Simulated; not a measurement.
# The substitutional impurity Al_Si in SiC (P6_3mc) at charge 0, part 2 of 2

One charge state (0) of a substitutional impurity in SiC (P6_3mc), run in a cell of 108 host atoms with 1 Si taken out and 1 Al put in.

Plane-wave PAW DFT, r2SCAN; relaxation and single points of a defect supercell.

So far: Starting point; Relaxation, r2SCAN.

## (3) Single point on the relaxed structure

Level of this step: plane-wave PAW DFT, r2SCAN; single point of a neutral defect supercell on the structure relaxed with r2SCAN; PAW set soft_1.

Defect states can disperse in a cell of this size, so the energy is taken again at a 2×2×2 shifted mesh, on the relaxed structure. This run also reports how far each state near the gap is spread, and the spin density at the nuclei.

The sampling is now a 2×2×2 shifted mesh.

File q0_M1.point/input.yaml:

```yaml
crystal:
  checkpoint: "../q0_M1.relax.run"
  host: checkpoint
basis:
  ecutwfc: 500
  xc_grid: 2
hamiltonian:
  xc: r2scan
  pseudopotentials: { kind: paw, paw: { folder: soft_1 } }
kpoints:
  mp_grid: { grid: [2, 2, 2], shift: [0.5, 0.5, 0.5] }
magnetization:
  spin_polarized: true
  initial_magnetization: 1
  spin_locking: { lock_magnetization: hard }
scf:
  occupations: { method: fermi_dirac, width: 0.01 }
  max_iter: 100
output:
  forces: true
  eigenvalues: true
  charged_corrections:
    epsilon: [7.09, 7.09, 7.35]
    static_epsilon: [10.43, 10.43, 10.95]
    defect_position: [0.666667, 0.666667, 0.499722]
  eigenstates: { localisation: true }
  populations: true
  efg: {}
checkpoint:
  read: "../q0_M1.relax.run"
  write: "../q0_M1.point.run"
  compress: false
  write_wavefunctions: false
  write_every: 100000
```

Launch:

```sh
$ dft run input.yaml --threads 4 --pin off --max-ram 15073MiB --backend cpu --events-out ev --progress --plain --runs-dir out
```

Numbers of over 12 decimals in the logs are rounded to 6 here.

What it wrote:

```text
[...]
crystal.checkpoint: the structure is that of <dir>, a `relax` run, at its step 7: its result, under r2scan at a charge of 0 e; 108 atoms read, 0 with a starting moment; crystal.structure_sha256 for this input is
[...]
Crystal: 108 atoms, lattice volume = 1116.095 Å³
Basis set: ecut = 500 eV, 28399 PW (Γ), exchange–correlation on 144×144×240 points (8 copies of the dense FFT grid, shifted against one another)
Bands: 324, of which v1, the nominal top of the filled ones, is band 216 counted from 1 (215 counted from 0)
Symmetry: 1 space group operations
[...]
k-points: 4 of 8 (time reversal used)
[...]
Stability of the state it starts from, as read at its close in the collinear treatment: not read, because the mixer in use, unlike msr1, does not test its closes by its own steps (another_mixer); its run was given moments
Starting moments: Σ|m| = 1 μB on 108 of 108 sites; this step starts from the density that it was given
[...]
SCF iter  12: F=-48031.453244 eV  HF=-48031.453244 eV  |F-HF|=4.29e-9  |Δ(HF+E_count)|=   1.49e-8  Δρ=5.91e-7 (↑5.79e-7 ↓5.91e-7)  dr2=1.08e-8  dr2_τ=5.88e-11  dr2_m=1.92e-10  M=1.000 μB ∫|m|=1.148 μB  ethr=7.74e-12  ⟨swp⟩=3.0  Hψ=5963  notcnv=0
SCF 1 converged in 12 iterations: F = -48031.453244 eV  dr2 = 1.08e-8
[...]
this state was not tested for a lower state beside it, because the mixer in use, unlike msr1, does not test its closes by its own steps (another_mixer; see scf.mixing.algorithm and scf.lower_state_search)
SCF converged after 12 iterations
Magnetization: 1.0000 μB (216.0000 up, 215.0000 down)
Absolute magnetization: 1.1515 μB (∫|ρ↑−ρ↓|, with the PAW one-centre terms)
[...]
Per-site moments (μB) at R_I (Å): [(-3.556581543532376e-5, 0.776639), (0.000492044, 0.776716), (-0.00025035, 0.777703), [... 105 left out ...]
Free energy (F): -48031.453244 eV
[...]
Internal energy: -48031.449523 eV  (E = F + TS)
E sigma→0 (E₀):  -48031.451383 eV
Entropy (-TS):   -0.003721 eV (-0.034 meV/atom)
Fermi energy:    9.315424 (↑ 10.678600, ↓ 9.277599) eV
[...]
--- Forces (eV/Å), atoms counted from 1 ---
  atom   1  Si     0.02312373    -0.02133267     0.00849729
  atom   2  Si     0.02107882    -0.01791779    -0.01760388
  [... 2 atoms left out ...]
  atom   5  Si    -0.22863142     0.09488913    -0.07040876
  [... 23 atoms left out ...]
  atom  29  Si     0.02979341     0.16437710     0.05108103
  [... 23 atoms left out ...]
  atom  53  Si    -0.22550349     0.14014021    -0.08231132
  [... 5 atoms left out ...]
  atom  59  C      0.22807378    -0.21639389     0.04717032
  [... 3 atoms left out ...]
  atom  63  Si    -0.15052760     0.11038004    -0.17768736
  [... 7 atoms left out ...]
  atom  71  C      0.27638196    -0.18236933    -0.08486869
  [... 17 atoms left out ...]
  atom  89  Si    -0.06321058    -0.04580945     0.02560814
  [... 11 atoms left out ...]
  atom 101  Al    -0.39168971     0.30836757     0.02518311
  [... 2 atoms left out ...]
  atom 104  C      0.10070193    -0.08651600    -0.04398489
  [... 2 atoms left out ...]
  atom 107  C      0.23280259    -0.13715974     0.03244723
  [... 1 atom left out ...]
  max |Σ_I F_I| component: 7.31e-2 eV/Å
--- PAW observables at the nuclei: V_zz in 10²¹ V/m², potentials from the cell's mean, atoms counted from 1 ---
  [... 8 lines on atoms farther from the defect left out ...]
  atom   5  Si V_zz =    -0.968896   η = 0.4197   by run symmetry: allowed
            electrostatic potential = -1361.545005 V   contact ρ = 12850.787654 e/Å³   contact ρ_s (e/Å³): all electrons -0.084663, valence -0.080355
  [... 46 lines on atoms farther from the defect left out ...]
  atom  29  Si V_zz =    -0.727802   η = 0.2996   by run symmetry: allowed
[...]
atom  53  Si V_zz =    -0.960990   η = 0.4597   by run symmetry: allowed
[...]
atom  59  C  V_zz =    -0.860634   η = 0.0600   by run symmetry: allowed
[...]
atom  63  Si V_zz =    -0.899569   η = 0.4996   by run symmetry: allowed
[...]
atom  71  C  V_zz =    -0.415886   η = 0.3009   by run symmetry: allowed
[...]
atom  89  Si V_zz =    -0.720927   η = 0.4083   by run symmetry: allowed
[...]
atom 101  Al V_zz =    +1.045074   η = 0.8181   by run symmetry: allowed
[...]
atom 104  C  V_zz =    -1.042729   η = 0.1855   by run symmetry: allowed
[...]
atom 107  C  V_zz =    -0.797360   η = 0.0702   by run symmetry: allowed
[...]
--- Band table (eV; the first three rows and the last of 8) ---
[...]
[... further k-points left out ...]
--- Löwdin populations: 108 sites ---
  site symbol       q [e]    m [muB]
     0     Si      2.9328    -0.0017
     1     Si      2.9331    -0.0014
  [... 2 atoms left out ...]
     4     Si      2.9388    -0.0060
  [... 23 atoms left out ...]
    28     Si      2.9438    -0.0045
  [... 23 atoms left out ...]
    52     Si      2.9390    -0.0056
  [... 5 atoms left out ...]
    58      C      5.0320     0.0833
  [... 3 atoms left out ...]
    62     Si      2.9443    -0.0074
  [... 7 atoms left out ...]
    70      C      5.0060     0.1208
  [... 17 atoms left out ...]
    88     Si      2.9430    -0.0043
  [... 11 atoms left out ...]
   100     Al      2.0826     0.0111
  [... 2 atoms left out ...]
   103      C      5.0480     0.0453
  [... 2 atoms left out ...]
   106      C      5.0278     0.0896
  [... 1 atom left out ...]
  spilling = 0.010105 (of n_electrons = 431.000000)
```

Elapsed: 9.4 min, on 4 threads of Arm Neoverse V1, shared host; peak memory 9.1 GiB.

Under r2SCAN at a 2×2×2 shifted mesh the largest force component on this structure is 0.39 eV/Å, so it isn't at rest in these settings.

States next to the filling edge at the first k-point, on the run's own zero (eigenstates.tsv). The participation number counts the atoms that a state is spread over, of 108; bands count from 0.

| spin | band | energy (eV) | occupation | participation | largest share on | share |
| --- | --- | --- | --- | --- | --- | --- |
| down | 209 | 8.660 | 1.00 | 65.2 | C59 | 0.05 |
| down | 210 | 8.741 | 1.00 | 60.3 | C56 | 0.04 |
| down | 211 | 8.833 | 1.00 | 61.8 | C71 | 0.04 |
| down | 212 | 8.913 | 1.00 | 73.7 | C107 | 0.03 |
| down | 213 | 8.970 | 1.00 | 63.6 | C104 | 0.05 |
| down | 214 | 9.124 | 1.00 | 45.5 | C104 | 0.07 |
| down | 215 | 9.298 | 0.11 | 23.8 | C71 | 0.15 |
| down | 216 | 12.228 | 0.00 | 93.1 | Si76 | 0.02 |
| down | 217 | 12.236 | 0.00 | 99.3 | Si4 | 0.02 |
| down | 218 | 12.517 | 0.00 | 96.6 | Si75 | 0.02 |
| down | 219 | 12.532 | 0.00 | 89.0 | Si87 | 0.02 |
| up | 210 | 8.703 | 1.00 | 59.2 | C8 | 0.04 |
| up | 211 | 8.789 | 1.00 | 60.1 | C71 | 0.04 |
| up | 212 | 8.885 | 1.00 | 74.1 | C43 | 0.02 |
| up | 213 | 8.942 | 1.00 | 66.1 | C104 | 0.05 |
| up | 214 | 9.069 | 1.00 | 45.7 | C59 | 0.06 |
| up | 215 | 9.190 | 1.00 | 47.2 | C71 | 0.08 |
| up | 216 | 12.221 | 0.00 | 94.6 | Si76 | 0.02 |
| up | 217 | 12.228 | 0.00 | 99.5 | Si4 | 0.02 |
| up | 218 | 12.509 | 0.00 | 96.9 | Si75 | 0.02 |
| up | 219 | 12.523 | 0.00 | 90.0 | Si87 | 0.02 |
| up | 220 | 12.804 | 0.00 | 105.0 | Si4 | 0.01 |

Valence electrons by atom (Löwdin), nearest atoms first, with the excess over far atoms of the same element, which can also hold differences between inequivalent host sites (the log counts sites from 0):

| atom | distance from the centre (Å) | electrons | excess |
| --- | --- | --- | --- |
| Al101 | 0.02 | 2.083 | - |
| C59 | 1.96 | 5.032 | 0.057 |
| C107 | 1.96 | 5.028 | 0.053 |
| C104 | 1.98 | 5.048 | 0.073 |
| C71 | 2.00 | 5.006 | 0.031 |
| Si89 | 3.06 | 2.943 | 0.001 |
| Si29 | 3.07 | 2.944 | 0.001 |
| Si53 | 3.08 | 2.939 | -0.003 |

The largest moments in the atoms' spheres: C71 0.07, C107 0.05, C59 0.05, C35 0.04, C11 0.04, C47 0.04 μB.

Isotropic hyperfine couplings from the contact spin densities (Fermi contact term with core polarisation, no dipolar part), the largest:

| atom | isotope | distance from the centre (Å) | contact spin density (e/Å³) | A (MHz) |
| --- | --- | --- | --- | --- |
| Al101 | 27Al | 0.02 | -0.0729 | -12.6 |
| Si65 | 29Si | 3.08 | -0.0898 | 11.8 |
| Si77 | 29Si | 3.09 | -0.0891 | 11.7 |
| Si63 | 29Si | 3.08 | -0.0860 | 11.3 |
| Si5 | 29Si | 3.08 | -0.0847 | 11.2 |
| Si41 | 29Si | 5.33 | -0.0836 | 11.0 |
| C71 | 13C | 2.00 | 0.0650 | 10.8 |
| Si53 | 29Si | 3.08 | -0.0818 | 10.8 |
| Si29 | 29Si | 3.07 | -0.0732 | 9.6 |
| Si99 | 29Si | 3.09 | -0.0699 | 9.2 |

From the caveats of place-levels on the r2SCAN run of this state at a 2×2×2 shifted mesh, each cut to its opening words:

- charge 0 (1 μB): its moments are held at its close (magnetization.spin_locking), by a field of 0.029 eV a Bohr magneton, and its energy and levels are of the state that this [...]
- charge 0 (1 μB): flagged: stability check not made

## (4) Results

```
charge                                                                 : 0
total moment                                                           : 1.00 μB, locked in the input
energy gained in the first finished relaxation of this state as set up : 4.23 eV, from the randomly displaced start
largest displacement from the ideal sites                              : 0.11 Å
neighbours of Al101                                                    : C 1.96, C 1.97, C 1.97, C 2.01, Si 3.05, Si 3.06, Si 3.07, Si 3.07, Si 3.07, Si 3.08, Si 3.09, Si 3.10, Si 3.10, Si 3.10 Å
move of Al101 off its site                                             : 0.02 Å
states at the filling edge                                             : filled in part
largest moment in an atom's sphere                                     : 0.07 μB on C71
```

At charge 0 the cell relaxes by 4.23 eV from its start (a figure that depends in part on that start) in its first finished relaxation; after the last one (r2SCAN) atoms stand up to 0.11 Å from the ideal sites. place-levels (r2SCAN) holds charge 0 at 1 μB, and puts (+1/0) at -0.03 eV (with band filling) and (0/−1) at 0.08 eV above the valence top, with a gap of 2.37 eV. The energy fell by 4.230 eV from the randomly displaced start; against the sites as typed, C71 ends farthest off, by 0.11 Å. Under r2SCAN at a 2×2×2 shifted mesh, some levels at the filling edge are filled in part, under a smearing of 0.01 eV. Keep in mind: r2SCAN makes the gap too small and tends to spread out bound carriers; force components of up to 0.39 eV/Å remain in a run at the final settings.

[Logs are printed without paths, hosts, clocks, repeated set-up lines and the standing remarks that a program may print on its own settings, such as how far it seeks lower states.]

[Hosts, paths, dates, database ids (printed as entryN), source tags and the programs' standing remarks are cut or masked in the printed files.]

[A defect's name tells the site on which it was built; relaxed atoms can leave that site.]

[For some hosts the program warned that the k-mesh of the response run may be too coarse for force constants and the static dielectric constant; such warnings are not shown here.]
